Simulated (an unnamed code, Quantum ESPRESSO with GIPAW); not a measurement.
## 19F and 91Zr NMR of BaZrF6, calculated

The task is to compute the NMR parameters of BaZrF6 site by site.

Method: DFT, PBEsol, plane-wave PAW (pslibrary 1.0.0 recipes), scalar-relativistic, GIPAW; a patched development version of the program, in Quantum ESPRESSO with GIPAW 8.0dev (patched build).

### 1. The structure

Symmetry: Cmme, No. 67, orthorhombic system. The conventional cell has a = 7.681 Å, b = 11.357 Å, c = 5.511 Å, α = 90.00°, β = 90.00°, γ = 90.00°. Nearest to Ba lie 10 F at 2.61 to 2.95 Å. Nearest to Zr lie 8 F at 2.03 to 2.24 Å. F has 1 Zr at 2.03 Å and 2 Ba at 2.65 to 2.95 Å nearest. Nearest to F lie 2 Zr at 2.24 Å and 1 F at 2.30 Å and 1 Ba at 2.61 Å. Farther neighbours and most contacts between anions are not listed.

The cell is an entry of the Crystallography Open Database; it need not be the form that is stable at ambient conditions.

This structure had its atoms relaxed beforehand (DFT, PBEsol, plane-wave PAW (pslibrary 1.0.0 recipes), Quantum ESPRESSO with GIPAW), starting from the database entry, since shieldings follow bond lengths closely.

### 2. Ground state

First the ground state. The response equations take the occupied wavefunctions as exact, so conv_thr is set much tighter than for an energy. No empty states are asked for: the response is solved without them. The mesh has a spacing of 0.50 Å⁻¹ at most. The PAW files were made with ld1.x from the pslibrary 1.0.0 recipes, with GIPAW reconstruction switched on (the recipe of F slightly mended, as the packaged one fails to give a sound file).

Input file run_scf.py:

```python
from ase import Atoms
from ase.calculators.espresso import Espresso, EspressoProfile

atoms = Atoms(
    ['Ba', 'Ba', 'Zr', 'Zr', 'F', 'F', 'F', 'F', 'F', 'F', 'F', 'F', 'F', 'F', 'F', 'F'],
    cell=[
        [3.84050000, -5.67850000, 0.00000000],
        [3.84050000, 5.67850000, 0.00000000],
        [0.00000000, 0.00000000, 5.51100000],
    ],
    scaled_positions=[
        [0.25000000, 0.75000000, 0.55585436],
        [0.75000000, 0.25000000, 0.44414564],
        [0.75000000, 0.75000000, 0.00000000],
        [0.25000000, 0.25000000, 0.00000000],
        [0.18098913, 0.43235149, 0.25037519],
        [0.31901087, 0.06764851, 0.25037519],
        [0.43235149, 0.18098913, 0.74962481],
        [0.06764851, 0.31901087, 0.74962481],
        [0.81901087, 0.56764851, 0.74962481],
        [0.68098913, 0.93235149, 0.74962481],
        [0.56764851, 0.81901087, 0.25037519],
        [0.93235149, 0.68098913, 0.25037519],
        [0.06936191, 0.93063809, 0.84816847],
        [0.43063809, 0.56936191, 0.84816847],
        [0.93063809, 0.06936191, 0.15183153],
        [0.56936191, 0.43063809, 0.15183153],
    ],
    pbc=True,
)
atoms.calc = Espresso(
    profile=EspressoProfile(command='mpirun -np 4 pw.x -nk 4', pseudo_dir='./'),
    pseudopotentials={
        'Ba': 'Ba.pbesol-spn-kjpaw_psl.1.0.0-gipaw.UPF',
        'Zr': 'Zr.pbesol-spn-kjpaw_psl.1.0.0-gipaw.UPF',
        'F': 'F.pbesol-n-kjpaw_psl.1.0.0-gipaw.UPF',
    },
    input_data={
        'control': {'calculation': 'scf', 'prefix': 'x', 'outdir': './tmp/'},
        'system': {'ecutwfc': 55, 'ecutrho': 330, 'nbnd': 64},
        'electrons': {'conv_thr': 1.0e-10, 'mixing_beta': 0.7, 'electron_maxstep': 100},
    },
    kpts=(2, 2, 3),
    koffset=(0, 0, 0),
)
print('energy', atoms.get_potential_energy(), 'eV')
```

ASE writes espresso.pwi from it and starts pw.x, whose log goes to espresso.pwo.

Started as:

```
$ python run_scf.py
```

Output:

```text
Warning: card &CELL ignored
Warning: card &FCP ignored
Warning: card &RISM ignored
[...]
as large as its charge; the limit is 4.5
     Functions over the limit replaced by smooth ones with the moment of the charge, as mend_augmentation asks: 4
     This moves results (see INPUT_PW). Waves and levels in the save fit builds from 8.0dev_s219 on
     using ibrav=0 with symmetry is DISCOURAGED, use correct ibrav instead

     bravais-lattice index     =            0
     lattice parameter (alat)  =      12.9546  a.u.
     unit-cell volume          =    1622.1029 (a.u.)^3
     number of atoms/cell      =           16
     number of atomic types    =            3
     number of electrons       =       128.00
     number of Kohn-Sham states=           64
     kinetic-energy cutoff     =      55.0000  Ry
     charge density cutoff     =     330.0000  Ry
     scf convergence threshold =      1.0E-10
     mixing beta               =       0.7000
     number of iterations used =            8  plain     mixing
     Exchange-correlation= SLA-PW-PSX-PSC
                           (   1   4  10   8   0   0   0)
[...]
Ba               10.00   137.32700     Ba( 1.00)
     Zr               12.00    91.22400     Zr( 1.00)
     F                 7.00    18.99840     F ( 1.00)

      8 Sym. Ops., with inversion, found ( 4 have fractional translation)
[...]
number of k points=     6
[...]
Dense  grid:   164215 G-vectors     FFT dimensions: (  80,  80,  64)

     Smooth grid:    89429 G-vectors     FFT dimensions: (  64,  64,  50)

     Check: negative core charge=   -0.000003

     Initial potential from superposition of free atoms

     starting charge     127.9647, renormalised to     128.0000
     Starting wfcs are   84 randomized atomic wfcs

     Self-consistent Calculation

     iteration #  1     ecut=    55.00 Ry     beta= 0.70
     Davidson diagonalization with overlap
     ethr =  1.00E-02,  avg # of iterations =  1.7

     total energy              =   -2172.22267638 Ry
     estimated scf accuracy    <       2.44383666 Ry

     iteration #  2     ecut=    55.00 Ry     beta= 0.70
     Davidson diagonalization with overlap
     ethr =  1.91E-03,  avg # of iterations =  5.2

     total energy              =   -2172.43299679 Ry
     estimated scf accuracy    <       4.85553331 Ry

     iteration #  3     ecut=    55.00 Ry     beta= 0.70
     Davidson diagonalization with overlap
     ethr =  1.91E-03,  avg # of iterations =  4.0

     total energy              =   -2173.48117277 Ry
     estimated scf accuracy    <       0.06190174 Ry

[...]
total energy              =   -2173.49456322 Ry
[...]
iteration # 14     ecut=    55.00 Ry     beta= 0.70
     Davidson diagonalization with overlap
     ethr =  1.50E-12,  avg # of iterations =  3.5

     total energy              =   -2173.49456322 Ry
     estimated scf accuracy    <          3.5E-10 Ry

     iteration # 15     ecut=    55.00 Ry     beta= 0.70
     Davidson diagonalization with overlap
     ethr =  2.70E-13,  avg # of iterations =  4.0

     End of self-consistent calculation
     [one-electron energies left out]

!    total energy              =   -2173.49456322 Ry
     total all-electron energy =    -49309.817140 Ry
     estimated scf accuracy    <          6.6E-12 Ry

     The total energy is the sum of the following terms:
     one-electron contribution =    -410.75393278 Ry
     hartree contribution      =     282.83254510 Ry
     xc contribution           =    -189.88148540 Ry
     ewald contribution        =    -577.82860141 Ry
     one-center paw contrib.   =   -1277.86308872 Ry

     convergence has been achieved in  15 iterations
[...]
JOB DONE.
```

Elapsed: 42 s, on 4 MPI ranks of AMD EPYC 9R45, shared host; peak memory 1.5 GiB.

It converged in 15 cycles to an estimated accuracy of 7e-12 Ry, on 6 irreducible k-points.

### 3. GIPAW: job nmr

A uniform field breaks periodicity, so gipaw.x applies it as a wave of small q and takes the limit. It solves for the first-order states, builds the induced current and gets the field at each nucleus by Biot–Savart; the PAW spheres add what the smooth waves miss near the nuclei. pawproj makes the reconstruction use the PAW data sets' own projectors.

Input file nmr.in:

```
&inputgipaw
  job = 'nmr'
  prefix = 'x'
  tmp_dir = './tmp/'
  restart_mode = 'from_scratch'
  verbosity = 'low'
  q_gipaw = 0.01
  spline_ps = .true.
  conv_threshold = 1.0d-11
  use_nmr_macroscopic_shape = .false.
  pawproj(1) = .true.
  pawproj(2) = .true.
  pawproj(3) = .true.
/
```

Started as:

```
$ mpirun -np 4 gipaw.x -in nmr.in > nmr.out
```

Output:

```text
[banner, memory and clock lines left out]
[a note of our patched build left out]

     Parallelizing q-star over 1 images

     IMPORTANT: XC functional enforced from input :
     Exchange-correlation= PBESOL
                           (   1   4  10   8   0   0   0)
     Any further DFT definition will be discarded
     Please, verify this is what you really want

     In Ba.pbesol-spn-kjpaw_psl.1.0.0-gipaw.UPF the largest augmentation function (projectors 4 and 5, L = 2) is 20.3 times
     as large as its charge; the limit is 4.5
     Functions over the limit replaced by smooth ones with the moment of the charge, as in the saved run: 4

     Check: negative core charge=   -0.000003
[...]
projs nearly linearly dependent: l=0  n1,n2= 1, 2  s=  0.99040722
[...]
projs nearly linearly dependent: l=0  n1,n2= 1, 2  s=  0.99376748
[...]
alpha_pv=     92.5516 eV

     spline_ps is .false., expect some extrapolation errors

     q-space interpolation up to    66.00 Rydberg

     GIPAW job: nmr
     NMR macroscopic correction: no
[...]
Computing the magnetic susceptibility     isolve=0    ethr=  0.1000E-10
     Starting from scratch
     k-point #    1 of     6      pool #  1    cpu time:       2.0
[...]
End of magnetic susceptibility calculation

     f-sum rule (1st term):
          -121.1103          0.0000          0.0000
             0.0000       -121.1008          0.0000
             0.0000          0.0000       -121.1036

     f-sum rule (2nd term):
            -3.8325         -0.0000          0.0000
             0.0000         -3.8411          0.0000
             0.0000          0.0000         -3.8402

     f-sum rule (should be  -124.9128):
          -124.9428         -0.0000          0.0000
             0.0000       -124.9419          0.0000
             0.0000          0.0000       -124.9438

[... susceptibilities left out ...]
     Contributions to the NMR chemical shifts: -------------------------------

     Macroscopic shape contribution in ppm:                    0.00
             0.0000          0.0000          0.0000
             0.0000          0.0000          0.0000
             0.0000          0.0000          0.0000

     Core contribution in ppm:

     Atom  1  Ba  pos: (  0.560225  0.414170  0.446855)  core sigma:        6128.20
     Atom  2  Ba  pos: (  0.560225 -0.414170  0.357052)  core sigma:        6128.20
     Atom  3  Zr  pos: (  0.840338  0.000000  0.000000)  core sigma:        3666.73
     Atom  4  Zr  pos: (  0.280113  0.000000  0.000000)  core sigma:        3666.73
     Atom  5  F   pos: (  0.343609  0.208214  0.201278)  core sigma:         305.83
     Atom  6  F   pos: (  0.216616 -0.208214  0.201278)  core sigma:         305.83
     Atom  7  F   pos: (  0.343609 -0.208214  0.602628)  core sigma:         305.83
     Atom  8  F   pos: (  0.216616  0.208214  0.602628)  core sigma:         305.83
     Atom  9  F   pos: (  0.776842 -0.208214  0.602628)  core sigma:         305.83
     Atom 10  F   pos: (  0.903835  0.208214  0.602628)  core sigma:         305.83
     Atom 11  F   pos: (  0.776842  0.208214  0.201278)  core sigma:         305.83
     Atom 12  F   pos: (  0.903835 -0.208214  0.201278)  core sigma:         305.83
     Atom 13  F   pos: (  0.560225  0.713430  0.681848)  core sigma:         305.83
     Atom 14  F   pos: (  0.560225  0.114911  0.681848)  core sigma:         305.83
     Atom 15  F   pos: (  0.560225 -0.713430  0.122058)  core sigma:         305.83
     Atom 16  F   pos: (  0.560225 -0.114911  0.122058)  core sigma:         305.83

     Bare contribution in ppm:

     Atom  1  Ba  pos: (  0.560225  0.414170  0.446855)  bare sigma:         109.14
[...]
Atom  2  Ba  pos: (  0.560225 -0.414170  0.357052)  bare sigma:         109.14
[...]
Atom  3  Zr  pos: (  0.840338  0.000000  0.000000)  bare sigma:          -3.37
[...]
Atom  4  Zr  pos: (  0.280113  0.000000  0.000000)  bare sigma:          -3.37
[...]
Atom  5  F   pos: (  0.343609  0.208214  0.201278)  bare sigma:          49.10
[...]
Atom  6  F   pos: (  0.216616 -0.208214  0.201278)  bare sigma:          49.10
[...]
Atom  7  F   pos: (  0.343609 -0.208214  0.602628)  bare sigma:          49.10
[...]
Atom  8  F   pos: (  0.216616  0.208214  0.602628)  bare sigma:          49.10
[...]
Atom  9  F   pos: (  0.776842 -0.208214  0.602628)  bare sigma:          49.10
[...]
Atom 10  F   pos: (  0.903835  0.208214  0.602628)  bare sigma:          49.10
[...]
Atom 11  F   pos: (  0.776842  0.208214  0.201278)  bare sigma:          49.10
[...]
Atom 12  F   pos: (  0.903835 -0.208214  0.201278)  bare sigma:          49.10
[...]
Atom 13  F   pos: (  0.560225  0.713430  0.681848)  bare sigma:          59.84
[...]
Atom 14  F   pos: (  0.560225  0.114911  0.681848)  bare sigma:          59.84
[...]
Atom 15  F   pos: (  0.560225 -0.713430  0.122058)  bare sigma:          59.84
[...]
Atom  1  Ba  pos: (  0.560225  0.414170  0.446855)  para_oo sigma:         -12.10
[...]
Atom  2  Ba  pos: (  0.560225 -0.414170  0.357052)  para_oo sigma:         -12.10
[...]
Atom  3  Zr  pos: (  0.840338  0.000000  0.000000)  para_oo sigma:         -17.67
[...]
Atom  4  Zr  pos: (  0.280113  0.000000  0.000000)  para_oo sigma:         -17.67
[...]
Atom  5  F   pos: (  0.343609  0.208214  0.201278)  para_oo sigma:           1.03
[...]
Atom  6  F   pos: (  0.216616 -0.208214  0.201278)  para_oo sigma:           1.03
[...]
Atom  7  F   pos: (  0.343609 -0.208214  0.602628)  para_oo sigma:           1.03
[...]
Atom  8  F   pos: (  0.216616  0.208214  0.602628)  para_oo sigma:           1.03
[...]
Atom  9  F   pos: (  0.776842 -0.208214  0.602628)  para_oo sigma:           1.03
[...]
Atom 10  F   pos: (  0.903835  0.208214  0.602628)  para_oo sigma:           1.03
[...]
Atom 11  F   pos: (  0.776842  0.208214  0.201278)  para_oo sigma:           1.03
[...]
Atom 12  F   pos: (  0.903835 -0.208214  0.201278)  para_oo sigma:           1.03
[...]
Atom 13  F   pos: (  0.560225  0.713430  0.681848)  para_oo sigma:           0.59
[...]
Atom 14  F   pos: (  0.560225  0.114911  0.681848)  para_oo sigma:           0.59
[...]
Atom 15  F   pos: (  0.560225 -0.713430  0.122058)  para_oo sigma:           0.59
[...]
Atom 16  F   pos: (  0.560225 -0.114911  0.122058)  para_oo sigma:           0.59
[...]
Paramagnetic US L_R Q_R contribution in ppm:

     Atom  1  Ba  pos: (  0.560225  0.414170  0.446855)  para_lq sigma:        2403.44
[...]
Atom  2  Ba  pos: (  0.560225 -0.414170  0.357052)  para_lq sigma:        2403.44
[...]
Atom  3  Zr  pos: (  0.840338  0.000000  0.000000)  para_lq sigma:         972.36
[...]
Atom  4  Zr  pos: (  0.280113  0.000000  0.000000)  para_lq sigma:         972.36
[...]
Atom  5  F   pos: (  0.343609  0.208214  0.201278)  para_lq sigma:        -310.67
[...]
Atom  6  F   pos: (  0.216616 -0.208214  0.201278)  para_lq sigma:        -310.67
[...]
Atom  7  F   pos: (  0.343609 -0.208214  0.602628)  para_lq sigma:        -310.67
[...]
Atom  8  F   pos: (  0.216616  0.208214  0.602628)  para_lq sigma:        -310.67
[...]
Atom  9  F   pos: (  0.776842 -0.208214  0.602628)  para_lq sigma:        -310.67
[...]
Atom 10  F   pos: (  0.903835  0.208214  0.602628)  para_lq sigma:        -310.67
[...]
Atom 11  F   pos: (  0.776842  0.208214  0.201278)  para_lq sigma:        -310.67
[...]
Atom 12  F   pos: (  0.903835 -0.208214  0.201278)  para_lq sigma:        -310.67
[...]
Atom 13  F   pos: (  0.560225  0.713430  0.681848)  para_lq sigma:        -311.05
[...]
Atom 14  F   pos: (  0.560225  0.114911  0.681848)  para_lq sigma:        -311.05
[...]
Atom 15  F   pos: (  0.560225 -0.713430  0.122058)  para_lq sigma:        -311.05
[...]
Atom 16  F   pos: (  0.560225 -0.114911  0.122058)  para_lq sigma:        -311.05
[...]
Total NMR chemical shifts in ppm: ---------------------------------------
     (adopting the Simpson convention for anisotropy and asymmetry)-----------

     Atom  1  Ba  pos: (  0.560225  0.414170  0.446855)  Total sigma:        5328.20
          5288.9848          0.0000         -0.0000
            -0.0000       5366.6295          0.0000
            -0.0000          0.0000       5328.9835

     Ba      1    anisotropy:    -58.82    eta:    0.9600
[...]
Atom  2  Ba  pos: (  0.560225 -0.414170  0.357052)  Total sigma:        5328.20
[... its tensor is left out ...]
     Atom  3  Zr  pos: (  0.840338  0.000000  0.000000)  Total sigma:        1928.77
          1695.4046          0.0000          0.0000
             0.0000       2058.2276          0.0000
            -0.0000          0.0000       2032.6794

     Zr      3    anisotropy:   -350.05    eta:    0.1095
[...]
Atom  4  Zr  pos: (  0.280113  0.000000  0.000000)  Total sigma:        1928.77
[... its tensor is left out ...]
     Atom  5  F   pos: (  0.343609  0.208214  0.201278)  Total sigma:          77.09
           -25.8407         53.1685         50.9653
            71.9197        128.2277        146.6983
            65.8104        143.9699        128.8945

     F       5    anisotropy:    329.22    eta:    0.1471
[...]
Atom  6  F   pos: (  0.216616 -0.208214  0.201278)  Total sigma:          77.09
[... its tensor is left out ...]
     Atom  7  F   pos: (  0.343609 -0.208214  0.602628)  Total sigma:          77.09
[... its tensor is left out ...]
     Atom  8  F   pos: (  0.216616  0.208214  0.602628)  Total sigma:          77.09
[... its tensor is left out ...]
     Atom  9  F   pos: (  0.776842 -0.208214  0.602628)  Total sigma:          77.09
[... its tensor is left out ...]
     Atom 10  F   pos: (  0.903835  0.208214  0.602628)  Total sigma:          77.09
[... its tensor is left out ...]
     Atom 11  F   pos: (  0.776842  0.208214  0.201278)  Total sigma:          77.09
[... its tensor is left out ...]
     Atom 12  F   pos: (  0.903835 -0.208214  0.201278)  Total sigma:          77.09
[... its tensor is left out ...]
     Atom 13  F   pos: (  0.560225  0.713430  0.681848)  Total sigma:         135.91
           136.8726          0.0000         -0.0000
             0.0000        136.4637         -8.4365
            -0.0000         -8.0103        134.3937

     F      13    anisotropy:    -13.15    eta:    0.7805
[...]
Atom 14  F   pos: (  0.560225  0.114911  0.681848)  Total sigma:         135.91
[... its tensor is left out ...]
     Atom 15  F   pos: (  0.560225 -0.713430  0.122058)  Total sigma:         135.91
[... its tensor is left out ...]
     Atom 16  F   pos: (  0.560225 -0.114911  0.122058)  Total sigma:         135.91
[... its tensor is left out ...]
```

Elapsed: 4.6 min, on 4 MPI ranks; peak memory 0.86 GiB.

The f-sum rule is met to 0.031 of 124.9 (0.02 %). Converged shieldings require that this miss be small, but a small miss does not prove them. This build smooths some augmentation functions of the files as it reads them, which, it says, moves results; by how much was not measured here.

From the symmetric part of each tensor, with principal values σ11 ≤ σ22 ≤ σ33: σ_iso is their mean, the span is σ33 − σ11 and the skew 3(σ_iso − σ22)/span. (gipaw.x prints an anisotropy in another convention.)

| site | atom no. | atoms in cell | σ_iso (ppm) | span (ppm) | skew |
| --- | --- | --- | --- | --- | --- |
| Ba | 1 | 2 | 5328 | 78 | -0.03 |
| Zr | 3 | 2 | 1929 | 363 | -0.86 |
| F(1) | 5 | 8 | 77.1 | 345.4 | 0.81 |
| F(2) | 13 | 4 | 135.9 | 16.6 | -0.17 |

The macroscopic shape term is switched off. For a spherical sample the valence susceptibility of this run would add about 7 ppm to every site, a rough estimate, since the susceptibility converges slowly and lacks part of the PAW terms. Differences within the crystal don't depend on it, but shieldings of different compounds can't be compared to better than a few ppm without it.

In this run the largest span among the lighter atoms is that of F(1) (site symmetry 1), with principal values -48.8, -16.5 and 296.6 ppm. On F(1) the most shielded direction lies along its short bond to Zr: a field along the bond can't mix the bonding orbital with those across it, so the paramagnetic term is smallest there.

How the isotropic values are made up (ppm). The core part is that of the free atom's core; bare is the current of the smooth valence states; the last two are what the PAW spheres add to the diamagnetic and the paramagnetic current:

| site | core | bare | reconstruction, dia | reconstruction, para |
| --- | --- | --- | --- | --- |
| Ba | 6128.2 | 109.1 | -38.4 | -870.7 |
| Zr | 3666.7 | -3.4 | -27.5 | -1707.0 |
| F(1) | 305.8 | 49.1 | 43.1 | -320.9 |
| F(2) | 305.8 | 59.8 | 43.2 | -272.9 |

(Part 1 of 2 ends here.)

[Banner, clock, file and message-heading lines were taken out of the pw.x and gipaw.x logs.]

[Logs are printed without paths, hosts, clocks, repeated set-up lines and the standing remarks that a program may print on its own settings, such as how far it seeks lower states.]

[Hosts, paths, dates, database ids (printed as entryN), source tags and the programs' standing remarks are cut or masked in the printed files.]

[Where no reference line passes its bar on scatter, no shift is given, so a measured shift of this compound may stand uncompared.]
